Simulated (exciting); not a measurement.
Consider Mg3ZnO4, space group P4/mmm.

```
Zn Mg O
1.0
     3.02619    0.00000    0.00000
     0.00000    3.02619    0.00000
     0.00000    0.00000    8.55324
Zn Mg O
1 3 4
Cartesian
  0.0000 0.0000 0.0000
  1.5131 1.5131 2.1346
  0.0000 0.0000 4.2766
  1.5131 1.5131 6.4186
  1.5131 1.5131 4.2766
  0.0000 0.0000 6.3886
  1.5131 1.5131 0.0000
  0.0000 0.0000 2.1647
```

Absorber: atom 2, with 6 O at 2.13 Å (octahedral, site symmetry 4mm). Method: exciting, all-electron LAPW+lo, LDA, exchange and screened direct term (singlet BSE), 4×4×2 shifted k points, 28 conduction bands, |G+q| up to 3 bohr⁻¹, full RPA screening with nempty = 55, Lorentzian half width 0.45 eV.

**Question.** What does the Mg K spectrum look like, and is there a bound core exciton?

Bound core exciton? No bright one: the first bright state (over 5 % of the brightest) lies at 1.36 eV from the Kohn–Sham onset and at 0.81 eV from the lowest bare transition of its own mesh; weaker or dark states reach down to -0.38 eV. Maxima (height): 2.8 eV (0.72), 4.2 eV (0.60), 5.4 eV (0.62), 7.0 eV (0.72), 8.2 eV (0.69) and 10.2 eV (1.00).

Energy from the Kohn–Sham onset, core level to the lowest empty state found on the meshes used; Im ε in relative units:

| E (eV) | Im ε |
| --- | --- |
| -1.5 | 0.02 |
| -1.0 | 0.03 |
| -0.5 | 0.04 |
| 0.0 | 0.05 |
| 0.5 | 0.07 |
| 1.0 | 0.12 |
| 1.5 | 0.20 |
| 2.0 | 0.33 |
| 2.5 | 0.59 |
| 3.0 | 0.70 |
| 3.5 | 0.58 |
| 4.0 | 0.59 |
| 4.5 | 0.58 |
| 5.0 | 0.59 |
| 5.5 | 0.62 |
| 6.0 | 0.60 |
| 6.5 | 0.66 |
| 7.0 | 0.72 |
| 7.5 | 0.67 |
| 8.0 | 0.68 |
| 8.5 | 0.67 |
| 9.0 | 0.66 |
| 9.5 | 0.73 |
| 10.0 | 0.91 |
| 10.5 | 0.85 |
| 11.0 | 0.51 |
| 11.5 | 0.35 |
| 12.0 | 0.28 |
| 12.5 | 0.22 |
| 13.0 | 0.18 |
| 13.5 | 0.16 |
| 14.0 | 0.15 |
| 14.5 | 0.15 |
| 15.0 | 0.15 |
| 15.5 | 0.14 |
| 16.0 | 0.14 |
| 16.5 | 0.13 |
| 17.0 | 0.14 |
| 17.5 | 0.13 |
| 18.0 | 0.15 |

A mesh of 32 points doesn't converge binding energies, and fine structure above the first lines is partly noise of the mesh. Exchange and the short-range direct term aren't converged in the kernel cutoff. The zero comes from the unshifted 5×5×2 ground-state mesh; it is exact only where the band minimum lies on that mesh. The structure is a Materials Project entry, computed there, and may be a hypothetical form.

Run times and hardware (exciting, LDA, LAPW, Mg3ZnO4, 8 atoms), all on 4 MPI ranks of Arm Neoverse V1, shared host:

| run | k-mesh | empty bands | wall time |
| --- | --- | --- | --- |
| SCF | 5×5×2 | – | 72 s |
| core-level BSE, from stored matrix elements | 4×4×2 | 28 | 6.2 min |

Each time is that of one step. Some steps read the files of earlier runs, which need not all be listed here.

[Banner, clock and machine lines of the logs are left out without a mark of their own.]

[Logs are printed without paths, hosts, clocks, repeated set-up lines and the standing remarks that a program may print on its own settings, such as how far it seeks lower states.]

[Hosts, paths, dates, database ids (printed as entryN), source tags and the programs' standing remarks are cut or masked in the printed files.]
